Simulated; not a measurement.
# V_Zn in ZnS (F-43m), charge −2

How does the lattice of ZnS (F-43m) respond to V_Zn at charge −2, and which states lie at the filling edge? The model is a cell of 250 host atoms with 1 Zn taken out.

Calculated with an electronic-structure code; plane-wave PAW DFT, PBEsol; relaxation and single points of a defect supercell at fixed charge in a uniform background.

**1. Set-up**

The cell holds 249 atoms: 124 Zn and 125 S. Cell: a = 18.938 Å, b = 18.938 Å, c = 18.938 Å, α = 60.0°, β = 60.0°, γ = 60.0°. It derives from ZnS (space group F-43m). Nearest the centre at fractional (0.400, 0.400, 0.600): S116 at 2.32 Å, S76 at 2.32 Å, S66 at 2.32 Å, S68 at 2.32 Å, Zn87 at 3.79 Å, Zn176 at 3.79 Å, Zn166 at 3.79 Å, Zn136 at 3.79 Å. The cell carries charge −2.

Known beforehand: the electronic dielectric constant, 6.08, and the static one, 8.98, computed on the host (DFPT, PBEsol).

The cell's shortest repeat is 18.9 Å.

**2. Geometry, PBEsol**

Random displacements of about 0.04 Å break the site symmetry at the start, so that the relaxation can reach a distorted minimum if there is one. Forces are taken at the zone centre alone. The cell holds 2 electrons more than the neutral one, with a uniform background that keeps it neutral on the whole.

qm2.relax/input.yaml

```yaml
crystal:
  lattice:
    - [0.0, 2.67817774, 2.67817774]
    - [2.67817774, 0.0, 2.67817774]
    - [2.67817774, 2.67817774, 0.0]
  atoms:
    - { symbol: Zn, position: [0.0, 0.0, 0.0] }
    - { symbol: S, position: [0.75, 0.75, 0.75] }
  supercell: [5, 5, 5]
  defects: [{ vacancy: 126 }]
total_charge: -2
basis:
  ecutwfc: 420
  xc_grid: 2
hamiltonian:
  xc: pbesol
  pseudopotentials: { kind: paw, paw: { folder: soft_1 }, xc_functional: pbe }
kpoints:
  mp_grid: { grid: [1, 1, 1] }
scf:
  occupations: { method: fixed }
  max_iter: 60
output:
  forces: true
  charged_corrections:
    epsilon: 6.08
    static_epsilon: 8.98
    defect_position: [0.4, 0.4, 0.6]
relax:
  f_tol: 0.02
  max_steps: 60
  random_displacement: { amplitude: 0.04, seed: 2254 }
checkpoint:
  write: "../qm2.relax.run"
  compress: false
  write_wavefunctions: true
  write_every: 100000
```

Run with:

```
$ dft run input.yaml --threads 32 --pin off --max-ram 84787MiB --backend cuda --events-out ev --progress --plain --runs-dir out --max-vram 78GiB
```

Numbers of over 12 decimals in the logs are rounded to 6 here.

The log of the run:

```text
[... repeated set-up lines and file paths are left out, and long positions are rounded to six places ...]
Engine: dft, aarch64-unknown-linux-gnu
Pseudopotentials: kind: paw
Pseudopotential: Zn, paw, valence charge 12, recommended cutoff 420 eV (normal), soft_1/Zn.paw
Pseudopotential: S, paw, valence charge 6, recommended cutoff 420 eV (normal), soft_1/S.paw
Functional definition: PBEsol
  exchange = pbesol_x
  correlation = pbesol_c
[...]
Crystal: 249 atoms, lattice volume = 4802.399 Å³
Basis set: ecut = 420 eV, 93729 PW (Γ), exchange–correlation on 256×256×256 points (8 copies of the dense FFT grid, shifted against one another)
Bands: 1369, of which v1, the nominal top of the filled ones, is band 1120 counted from 1 (1119 counted from 0)
Symmetry: 1 space group operations
k-points: 1
Non-local potential: Zn, projectors of the file, l = 0: 2, l = 1: 2, l = 2: 3, l = 3: 1
Non-local potential: S, projectors of the file, l = 0: 2, l = 1: 2, l = 2: 1
PAW form: soft (Blöchl's): semilocal exchange-correlation on the pseudo side does not see the compensation charge
PAW frozen core: Zn, regenerated for the run's functional, and the local potential with it (the file was generated under x = pbe(κ = 0.804, μ = 0.219515), c = pbe(β = 0.066725))
PAW frozen core: S, regenerated for the run's functional, and the local potential with it (the file was generated under x = pbe(κ = 0.804, μ = 0.219515), c = pbe(β = 0.066725))
PAW one-centre angular grid: Zn, 590 points (default); XC on 64 Gauss nodes
PAW one-centre angular grid: S, 110 points (default); XC on 64 Gauss nodes
Initial density: superposition of atomic densities (chi_scale 0.1, normalization cell, long waves kept (reshape's long-wave potential 0.16 eV rms))
Initial wavefunctions: pseudopotential atomic-orbital guess
[...]
Functional: x = pbesol(κ = 0.804, μ = 0.123457), c = pbesol(β = 0.046)
SCF iter   1: F=—  HF=-517638.448801 eV  |Δ(HF+E_count)|=         —  Δρ=3.55e-2  dr2=3.77e1  Hψ=4975
preconditioner: auto → Resta (q_TF=auto, 2.403 Å⁻¹)  ε∞=6.3  [insulator: Δε(μ)=1.966 eV  Ē_g=11.064 eV  n_scr=1138 (ndim 8)  ℏωp=25.4 eV  f_vac=0.001  ε∞_Penn≈6.3]
SCF iter   2: F=—  HF=-517630.773142 eV  |Δ(HF+E_count)|=    7.68e0  Δρ=1.61e-2  dr2=9.69e0  Hψ=2497
[...]
SCF iter   9: F=-517628.826029 eV  HF=-517628.826029 eV  |Δ(HF+E_count)|=   2.21e-5  Δρ=1.73e-5  dr2=8.51e-6  Hψ=4730
SCF 1 converged in 9 iterations: F = -517628.826029 eV  dr2 = 8.51e-6
  greatest PAW one-centre occupation: 0.984 electrons in one spin orbital (limit 2), on the Zn atom at site 175 (counted from 0), in its partial waves of l = 2
relax step   1: F+E_penalty+E_count = -517628.82602914 eV  Δ(F+E_penalty+E_count) = +0.000e0 eV  max|allowed force component| = 1.043e0 eV/Å  Δτ_max = 0.0000 Å  (9 SCF iters, dr2 threshold 1.00e-5 eV, accepted)
[... the SCF cycles and remarks between the steps are left out from here to the last step ...]
relax step   2: F+E_penalty+E_count = -517630.57867983 eV  Δ(F+E_penalty+E_count) = -1.753e0 eV  max|allowed force component| = 5.528e-1 eV/Å  Δτ_max = 0.0974 Å  (6 SCF iters, dr2 threshold 6.80e-5 eV, accepted)
relax step   3: F+E_penalty+E_count = -517631.17901246 eV  Δ(F+E_penalty+E_count) = -6.003e-1 eV  max|allowed force component| = 9.979e-2 eV/Å  Δτ_max = 0.0927 Å  (7 SCF iters, dr2 threshold 1.91e-5 eV, accepted)
relax step   4: F+E_penalty+E_count = -517631.19213349 eV  Δ(F+E_penalty+E_count) = -1.312e-2 eV  max|allowed force component| = 4.251e-2 eV/Å  Δτ_max = 0.0372 Å  (8 SCF iters, dr2 threshold 6.22e-7 eV, accepted)
[...]
SCF iter   1: F=—  HF=-517631.198484 eV  |Δ(HF+E_count)|=         —  Δρ=2.47e-4  dr2=2.76e-3  Hψ=4308
[...]
SCF iter   2: F=—  HF=-517631.198042 eV  |Δ(HF+E_count)|=   4.42e-4  Δρ=1.37e-4  dr2=8.91e-4  Hψ=2492
SCF iter   3: F=—  HF=-517631.197898 eV  |Δ(HF+E_count)|=   1.44e-4  Δρ=4.47e-5  dr2=8.76e-5  Hψ=2124
SCF iter   4: F=—  HF=-517631.197053 eV  |Δ(HF+E_count)|=   8.45e-4  Δρ=2.49e-5  dr2=3.03e-5  Hψ=2120
SCF iter   5: F=—  HF=-517631.197045 eV  |Δ(HF+E_count)|=   7.45e-6  Δρ=8.92e-6  dr2=5.02e-6  Hψ=2124
SCF iter   6: F=—  HF=-517631.197045 eV  |Δ(HF+E_count)|=   8.18e-7  Δρ=2.02e-6  dr2=3.23e-7  Hψ=2160
SCF iter   7: F=-517631.197045 eV  HF=-517631.197045 eV  |Δ(HF+E_count)|=   7.58e-8  Δρ=1.81e-6  dr2=8.68e-8  Hψ=4625
SCF 5 converged in 7 iterations: F = -517631.197045 eV  dr2 = 8.68e-8
relax step   5: F+E_penalty+E_count = -517631.19704459 eV  Δ(F+E_penalty+E_count) = -4.911e-3 eV  max|allowed force component| = 3.179e-3 eV/Å  Δτ_max = 0.0112 Å  (7 SCF iters, accepted)
[...]
NSCF: frozen V_eff on 1 k-points
the band table was solved once a step of the walk had ended and its energy, with any forces and stress, was formed, with the checks that follow a solve (5919 applications of the Hamiltonian). They found nothing against the state; [...]
SCF converged after 7 iterations
Free energy (F): -517631.197045 eV
Harris-Foulkes:  -517631.197045 eV  (|F-HF|=1.20e-7)
Internal energy: -517631.197045 eV  (E = F + TS)
E sigma→0 (E₀):  -517631.197045 eV
Fermi energy:    6.235796 eV
--- Per-component energies (eV) ---
  E_band       = 774.913856
  E_kinetic    = 31613.722816
  E_local      = -280156.356089  (includes V_loc(G=0)·N_el)
  E_nonlocal   = 106144.669247
  E_hartree    = 106583.530296
  E_xc         = -20695.504497
  E_vxc        = -16759.389187  (∫ρ·V_xc dr)
  E_paw        = -304671.412219  (= ΣΔE_a)
  E_vpaw       = -53234.688063  (= ΣTr[D̂ρ^β])
  E_aug_tail   = -0.032175  (compensation charges beyond the density's cutoff)
  E_ewald      = -156556.430220
  E_core_change = 106.615796  (= ΣΔE_core)
  E_smearing   = -0.000000  (= −TS)
  E_closure    = -0.000000  (closes the sum)
  E_deformation_potential = -24.189538  (in the stress; not in F)
  Σ components = -517631.197045   (vs F -517631.197045, Δ=0.00e0)
--- Forces (eV/Å), atoms counted from 1 ---
  atom   1  Zn    -0.00029153    -0.00021777    -0.00268066
  atom   2  S      0.00019984     0.00060301     0.00056527
  [... 4 atoms left out ...]
  [... 243 more lines of this table ...]
  max |Σ_I F_I| component: 9.01e-6 eV/Å
--- Charged-cell corrections in eV (Makov–Payne, q = -2.000 e, ε = 8.980) ---
  F (periodic)     = -517631.197045  (uncorrected; the corrections below are reported, never added to it)
  E_corr1          = +0.549025  (monopole, q²α_M/2εL)
  F Makov-Payne    = -517630.648019  (F + E_corr1; no measured alignment; for a localised charge, not one spread in a band: unchecked)
  no potential alignment in this run, which stands beside a crystal: run the host's input off dft write-host-input, and read the two finished runs by dft place-levels (neither reads a slab, a wire or a sheet, whose cell leaves a vacuum)
--- Band table (eV) ---
  k-point 0: bands = ["-7.4004", "-7.1255", "-7.1047", "-7.1047", "-7.1046", "-7.0978", "-7.0978", "-7.0977", "-7.0907", "-6.9909", [... rest cut ...]
--- Relaxed structure (5 steps of the walk, 5 accepted, 0 SCFs on fresh bases) ---
  F+E_penalty+E_count = -517631.19704459 eV   max|allowed force component| = 3.179e-3 eV/Å
  atoms:
    - { symbol: Zn, position: [4.5408813155464495e-5, 0.000250, -0.000135] }
    - { symbol: S, position: [0.149909, 0.150109, 0.149875] }
    [... 4 atoms left out ...]
  [... 243 more lines of this table ...]
```

Elapsed: 13 s, on 1 × NVIDIA GB200 with 32 threads of Arm Neoverse V2, shared host; peak memory 4.3 GiB; 39 s of CPU time.

Relaxation path:

```tsv
step	energy less that of the first step (eV)	largest force component (eV/Å)
1	0.0000	1.0432
2	-1.7527	0.5528
3	-2.3530	0.0998
4	-2.3661	0.0425
5	-2.3710	0.0032
```

The atoms that moved most (Å, from the sites as typed, ahead of the random displacement, the mean shift of all atoms taken out):

```tsv
atom	dx	dy	dz	length
S116	0.070	-0.070	-0.070	0.121
S76	-0.070	0.070	-0.069	0.121
S68	-0.069	-0.069	0.069	0.120
S66	0.069	0.069	0.069	0.120
Zn174	0.066	0.062	-0.066	0.112
Zn79	-0.066	0.062	0.066	0.112
Zn87	-0.066	0.066	0.062	0.112
Zn176	-0.062	-0.066	-0.066	0.112
```

The largest force component ends at 0.0032 eV/Å, within the tolerance of 0.02 eV/Å. The energy fell by 2.37 eV, counted from the randomly displaced start.

The atoms nearest to the centre after the run:

```tsv
atom	distance (Å)
S116	2.197
S76	2.200
S66	2.200
S68	2.200
Zn174	3.693
Zn176	3.693
Zn166	3.693
Zn134	3.695
Zn117	3.695
Zn125	3.695
Zn119	3.695
Zn128	3.695
Zn136	3.696
Zn79	3.697
Zn77	3.697
Zn87	3.697
```

**3. Single point on the relaxed structure**

qm2.gamma/input.yaml

```yaml
crystal:
  checkpoint: "../qm2.relax.run"
  host: checkpoint
total_charge: -2
basis:
  ecutwfc: 420
  xc_grid: 2
hamiltonian:
  xc: pbesol
  pseudopotentials: { kind: paw, paw: { folder: soft_1 }, xc_functional: pbe }
kpoints:
  mp_grid: { grid: [1, 1, 1] }
scf:
  occupations: { method: fermi_dirac, width: 0.01 }
  max_iter: 60
output:
  forces: true
  charged_corrections:
    epsilon: 6.08
    static_epsilon: 8.98
    defect_position: [0.4, 0.4, 0.6]
  eigenvalues: true
checkpoint:
  read: "../qm2.relax.run"
  write: "../qm2.gamma.run"
  compress: false
  write_wavefunctions: false
  write_every: 100000
```

The log of the run:

```text
[...]
crystal.checkpoint: the structure is that of <dir>, a `relax` run, at its step 5: its result, under pbesol at a charge of -2 e; 249 atoms read, 0 with a starting moment; crystal.structure_sha256 for this input is
[...]
device memory: the entry about to start is reckoned to put 16.7 GiB on a device that reports 170.8 GiB free (of which the cap on the GPU budget leaves the run 78.0 GiB)
GPU FFT provider: cuFFT
GPU libraries: cuBLAS 13.8.1, cuFFT 12.4.0, cuSOLVER 12.3.2
GPU matrix products: emulated (plane waves: as basis.precision tells), large ones in fixed point in workspaces of 1.00 GiB
Crystal: 249 atoms, lattice volume = 4802.399 Å³
Basis set: ecut = 420 eV, 93729 PW (Γ), exchange–correlation on 256×256×256 points (8 copies of the dense FFT grid, shifted against one another)
Bands: 1369, of which v1, the nominal top of the filled ones, is band 1120 counted from 1 (1119 counted from 0)
[... 1 set-up line as in the run before ...]
[...]
k-points: 1
[...]
Stability of the state it starts from, as read at its close in the unpolarized treatment: not read negative (Ritz values of 1 − χ₀K, real part plus size of imaginary part, from 1.1 to 1.3, by its mixing steps under no symmetry)
[...]
GPU buffer pool allocated for 2097152 grid points (all kernels)
GPU transforms: local potential and band sums: pruned to the plane-wave sphere, on 125×125×125
[...]
iter 1 solved again at ethr=4.34e-12 eV; its pass at ethr=3.10e-3 eV (dr2=9.72e-8 eV) is discarded
[...]
SCF iter   2: F=-517631.197045 eV  HF=-517631.197045 eV  |Δ(HF+E_count)|=   1.26e-5  Δρ=7.11e-7  dr2=1.72e-8  Hψ=4336
SCF 1 converged in 2 iterations: F = -517631.197045 eV  dr2 = 1.72e-8
[...]
SCF converged after 2 iterations
Free energy (F): -517631.197045 eV
[...]
Internal energy: -517631.197045 eV  (E = F + TS)
E sigma→0 (E₀):  -517631.197045 eV
Fermi energy:    7.150642 eV
[...]
--- Forces (eV/Å), atoms counted from 1 ---
  atom   1  Zn    -0.00029139    -0.00021747    -0.00267848
  atom   2  S      0.00019344     0.00059809     0.00056941
  [... 4 atoms left out ...]
  [... 243 more lines of this table ...]
  max |Σ_I F_I| component: 8.10e-6 eV/Å
--- Charged-cell corrections in eV (Makov–Payne, q = -2.000 e, ε = 6.080 of the electrons, 8.980 with the ions) ---
[...]
E_corr1          = +0.810896  (monopole, q²α_M/2εL)
  F Makov-Payne    = n/a  (the rows are of the electrons' constant alone; dft place-levels tells what screens the charge)
[...]
--- Band table (eV) ---
[...]
```

Wall time 3.5 s (1 × NVIDIA GB200 with 32 threads); peak memory 3.1 GiB.

**4. Levels and charges at this geometry**

The energy is taken again at one point at (¼, ¼, ¼), on the same structure. This run also reports how far each state near the gap is spread.

The sampling is now one point at (¼, ¼, ¼).

qm2.quarter/input.yaml, as its differences from qm2.gamma/input.yaml of step 3:

```diff
@@ -11,3 +11,3 @@
 kpoints:
-  mp_grid: { grid: [1, 1, 1] }
+  mp_grid: { grid: [1, 1, 1], shift: [0.25, 0.25, 0.25] }
 scf:
@@ -22,5 +22,6 @@
   eigenvalues: true
+  eigenstates: { localisation: true }
 checkpoint:
   read: "../qm2.relax.run"
-  write: "../qm2.gamma.run"
+  write: "../qm2.quarter.run"
   compress: false
```

The log of the run:

```text
[...]
GPU FFT provider: cuFFT
GPU libraries: cuBLAS 13.8.1, cuFFT 12.4.0, cuSOLVER 12.3.2
[...]
Crystal: 249 atoms, lattice volume = 4802.399 Å³
Basis set: ecut = 420 eV, 93729 PW (Γ), exchange–correlation on 256×256×256 points (8 copies of the dense FFT grid, shifted against one another)
Bands: 1369, of which v1, the nominal top of the filled ones, is band 1120 counted from 1 (1119 counted from 0)
[... 1 set-up line as in the run before ...]
[...]
k-points: 1
[...]
GPU buffer pool allocated for 2097152 grid points (all kernels)
[...]
GPU projectors: on the FFT box's points about the atoms, with room for 1642577 of them (8 bands a pass); [...]
[...]
SCF iter   7: F=-517632.047959 eV  HF=-517632.047959 eV  |Δ(HF+E_count)|=   2.12e-7  Δρ=1.06e-6  dr2=3.31e-8  Hψ=9282
SCF 1 converged in 7 iterations: F = -517632.047959 eV  dr2 = 3.31e-8
[...]
SCF converged after 7 iterations
Free energy (F): -517632.047959 eV
[...]
Internal energy: -517632.047959 eV  (E = F + TS)
E sigma→0 (E₀):  -517632.047959 eV
Fermi energy:    7.241711 eV
[...]
--- Forces (eV/Å), atoms counted from 1 ---
  atom   1  Zn    -0.00258083    -0.00250678    -0.00497801
  atom   2  S      0.00179664     0.00220090     0.00287137
  [... 4 atoms left out ...]
  [... 243 more lines of this table ...]
  max |Σ_I F_I| component: 5.74e-5 eV/Å
[...]
E_corr1          = +0.810896  (monopole, q²α_M/2εL)
[...]
--- Band table (eV) ---
[...]
```

It took 14 s on 1 × NVIDIA GB200 with 32 threads; peak memory 4.6 GiB; 3.2 min of CPU time.

Under PBEsol at one point at (¼, ¼, ¼) the largest force component on this structure is 0.02 eV/Å.

From eigenstates.tsv, first k-point; energies on the run's zero. The participation number counts the atoms that a state is spread over, of 249; bands count from 0.

```tsv
spin	band	energy (eV)	occupation	participation	largest share on	share
both	1114	5.747	2.00	125.1	S66	0.03
both	1115	5.871	2.00	129.1	S116	0.04
both	1116	5.871	2.00	129.1	S68	0.05
both	1117	6.137	2.00	6.8	S66	0.36
both	1118	6.219	2.00	10.3	S76	0.25
both	1119	6.219	2.00	10.3	S68	0.27
both	1120	8.257	0.00	241.8	Zn41	0.01
both	1121	9.060	0.00	240.3	Zn15	0.01
both	1122	9.190	0.00	188.7	Zn91	0.01
both	1123	9.311	0.00	224.9	Zn242	0.01
both	1124	9.311	0.00	224.9	Zn200	0.01
```

Under PBEsol at one point at (¼, ¼, ¼), the highest filled state is spread over 10 of 249 atoms, and the lowest empty one, 2.04 eV above it, is spread over 242 of 249 atoms.

From the caveats of place-levels on the PBEsol run of this state at one point at (¼, ¼, ¼), each cut to its opening words:

- charge −2: how wide its charge is, is not read beside other atoms or cores, and a band state would take no correction

**5. Summary of results**

* charge: −2
* total moment: none, the run has no spin polarisation
* energy gained in the first finished relaxation of this state as set up: 2.37 eV, from the randomly displaced start
* largest displacement from the ideal sites: 0.12 Å
* atoms nearest to the centre: S 2.20, S 2.20, S 2.20, S 2.20, Zn 3.69, Zn 3.69, Zn 3.69, Zn 3.69, Zn 3.70, Zn 3.70, Zn 3.70, Zn 3.70, Zn 3.70, Zn 3.70 Å
* correction by place-levels, image charge and alignment (PBEsol): 0.63 eV
* highest filled state at the first k-point: spread over 10 of 249 atoms
* lowest empty state at the first k-point: 2.04 eV above it, spread over 242 of 249 atoms

What this shows: At charge −2 the cell relaxes by 2.37 eV from its start (a figure that depends in part on that start) in its first finished relaxation; after the last one (PBEsol) atoms stand up to 0.12 Å from the ideal sites; at the first k-point the highest filled state is spread over 10 of 249 atoms and the lowest empty one lies 2.04 eV above it. place-levels (PBEsol) holds charge −2 at 0 μB, and puts (−1/−2) at 0.57 eV above the valence top, with a gap of 2.08 eV. The energy fell by 2.371 eV from the randomly displaced start; against the sites as typed, S116 ends farthest off, by 0.12 Å, once the mean shift is taken out. What this leaves open: one k-point off the zone centre stands for the whole zone; PBEsol makes the gap too small and tends to spread out bound carriers.

[Logs are printed without paths, hosts, clocks, repeated set-up lines and the standing remarks that a program may print on its own settings, such as how far it seeks lower states.]

[Hosts, paths, dates, database ids (printed as entryN), source tags and the programs' standing remarks are cut or masked in the printed files.]

[A defect's name tells the site on which it was built; relaxed atoms can leave that site.]

[For some hosts the program warned that the k-mesh of the response run may be too coarse for force constants and the static dielectric constant; such warnings are not shown here.]
